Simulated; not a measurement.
# HfC (Fm-3m) under uniaxial strain along [110], part 2 of 2

Wanted: the shifts of the zone-centre modes of HfC (Fm-3m) with strain.

DFT PBEsol, scalar-relativistic, plane waves, PAW; PAW set soft_1.

So far, highest optical mode at the zone centre (no LO-TO term) (cm⁻¹): step 4 (zone-centre response at rest) 453; step 6 (strain 4 %) 474.

The database entry behind the starting cell differs from later determinations by our own check (about 0.2 % long), so it need not match the best structure at ambient conditions.

### Step 8. Modes of this member: uniaxial strain of -4 % along [110]

The zone-centre modes follow for uniaxial strain of -4 % along [110].

input.yaml

```yaml
crystal:
  lattice:
    - [-0.0600156388, 2.2714525065, 2.3157805584]
    - [2.2714525065, -0.0600156388, 2.3157805584]
    - [2.2114368677, 2.2114368677, 0.0]
  atoms:
    - { symbol: C, position: [0.0, 0.0, 0.0] }
    - { symbol: Hf, position: [0.5, 0.5, 0.5] }
kpoints:
  mp_grid: { grid: [16, 16, 16] }
hamiltonian:
  xc: pbesol
  pseudopotentials: { kind: paw, paw: { folder: soft_1 }, xc_functional: pbe }
scf:
  occupations: { method: methfessel_paxton, width: 0.2 }
output:
  eigenvalues: true
phonons:
  method: dfpt
```

On the command line:

```bash
$ dft run input.yaml --threads 4 --pin off --max-ram 10240MiB --backend cpu --events-out ev --progress --plain --runs-dir out
```

The job ended after 70 s (4 threads of Arm Neoverse V1, shared host; peak memory 1.7 GiB).

This step gave:

```yaml
sum_rule_residual_before_enforcement: 4.46e-6 eV/Å²
highest_optical_mode_at_the_zone_centre_no_lo_to_term: 517.5 cm⁻¹
lowest_optical_zone_centre_mode: 432.8 cm⁻¹
```

Patterns of degenerate modes are one choice out of their space. Modes at Γ, with each element's share of the kinetic energy:

```csv
mode,frequency (cm⁻¹),symmetry,C %,Hf %
1,0.0,acoustic,6,94
2,0.0,acoustic,6,94
3,0.0,acoustic,6,94
4,432.8,B1u,94,6
5,462.6,B3u,94,6
6,517.5,B2u,94,6
```

The lowest optical mode is real, 433 cm⁻¹, and the highest lies at 517.5 cm⁻¹.

For the highest optical mode at the zone centre (no LO-TO term), step 4 gave 453 cm⁻¹; this run, with strain -4 %, gives 518 cm⁻¹ (+14 %).

### Step 9. All members side by side

The members are set side by side, also those not shown above.

Stress is positive in compression; energies are extrapolated to zero smearing, and E0 is that at rest; the edges not held and the atoms are relaxed in each cell; all runs use 16×16×16 k points and Methfessel-Paxton smearing of 0.2 eV. State of the crystal along the series:

```
strain (%)  stress along the axis (GPa)  free strain along [-110] (%)  free strain along [001] (%)  E - E0 (meV/atom)
        -4                        18.88                         1.211                       0.5296              28.23
        -3                        13.87                        0.8863                       0.4032              15.58
        -2                        9.051                        0.5764                       0.2742              6.784
        -1                         4.43                        0.2794                       0.1396              1.661
         0                     -2.85e-4                             0                            0                  0
         1                       -4.279                       -0.2643                      -0.1423              1.612
         2                        -8.46                       -0.5137                      -0.2811              6.402
         3                       -12.53                       -0.7465                      -0.4177              14.32
         4                        -16.4                       -0.9668                      -0.5581              25.21
```

Optical modes are counted from below at rest and tracked from member to member by their patterns, and modes that stay within 0.3 cm⁻¹ of each other stand once; labels, where given, are those at rest; the edges not held and the atoms are relaxed in each cell; all runs use 16×16×16 k points and Methfessel-Paxton smearing of 0.2 eV. Optical modes along the series:

```
strain (%)  optical mode 1 T1u, moving along [-110] (cm⁻¹)  optical mode 2 T1u, moving along [110] (cm⁻¹)  optical mode 3 T1u, moving along [001] (cm⁻¹)
        -4                                           517.5                                          462.6                                          432.8
        -3                                           502.5                                          460.3                                          438.8
        -2                                           486.5                                          458.3                                            444
        -1                                           469.8                                          455.8                                          448.4
         0                                           452.6                                          452.6                                          452.6
         1                                           435.6                                          448.2                                          457.3
         2                                           419.3                                          441.8                                          463.1
         3                                           403.4                                          432.1                                            469
         4                                           387.1                                          419.6                                          474.5
```

Value and slope at zero strain of a cubic (a lower polynomial where under five rows exist) through the rows within 2 % of rest. Slopes at rest:

| mode | frequency (cm⁻¹) | shift per percent of strain (cm⁻¹) | shift per GPa of compressive stress (cm⁻¹) |
| --- | --- | --- | --- |
| optical mode 1 T1u, moving along [-110] | 452.6 | -17.22 | 3.96 |
| optical mode 2 T1u, moving along [110] | 452.6 | -3.68 | 0.85 |
| optical mode 3 T1u, moving along [001] | 452.6 | 4.36 | -1 |

### Step 10. What came out

```json
{
  "members": "9",
  "highest optical mode at the zone centre (no LO-TO term), at rest": "452.6 cm⁻¹",
  "Young’s modulus along [110]": "435 GPa",
  "optical mode 1 T1u, moving along [-110], shift per percent": "-17.22 cm⁻¹",
  "optical mode 2 T1u, moving along [110], shift per percent": "-3.68 cm⁻¹",
  "optical mode 3 T1u, moving along [001], shift per percent": "4.36 cm⁻¹"
}
```

**Reading.** The stress changes by 4.35 GPa for each percent, a Young’s modulus of 435 GPa along [110]. For each percent the free edges respond with -0.27 % along [-110] and -0.14 % along [001]. The strain lowers the symmetry: the level at 452.6 cm⁻¹ splits, into 517.5, 462.6 and 432.8 cm⁻¹ at -4 %. Within 2 % of rest optical mode 2 T1u, moving along [110] bends away from a straight line, so a single slope holds only near rest. The fastest shift in the table of slopes is -17.2 cm⁻¹ for each percent (optical mode 1 T1u, moving along [-110]), or 4.0 cm⁻¹ for each GPa of compressive stress. For small strain, the measured shift of a line that Raman or infrared light can see, divided by its slope, estimates the stress, if the state of stress is of this kind. These are harmonic frequencies at zero temperature: anharmonic shifts, linewidths and thermal expansion are left out. Spin-orbit coupling is left out, which can matter for the heavy elements here. With no gap, or one that is small against the smearing, the frequencies hang on the k mesh and the smearing, most of all near Kohn anomalies. The PAW files were made for PBE; the program adapts parts of them to the functional of the run, but their partial waves stay those of PBE, an approximation that was not tested in this session. Only the zone centre was solved, so an instability at another wavevector cannot show here.

[Logs are printed without paths, hosts, clocks, repeated set-up lines and the standing remarks that a program may print on its own settings, such as how far it seeks lower states.]

[Hosts, paths, dates, database ids (printed as entryN), source tags and the programs' standing remarks are cut or masked in the printed files.]
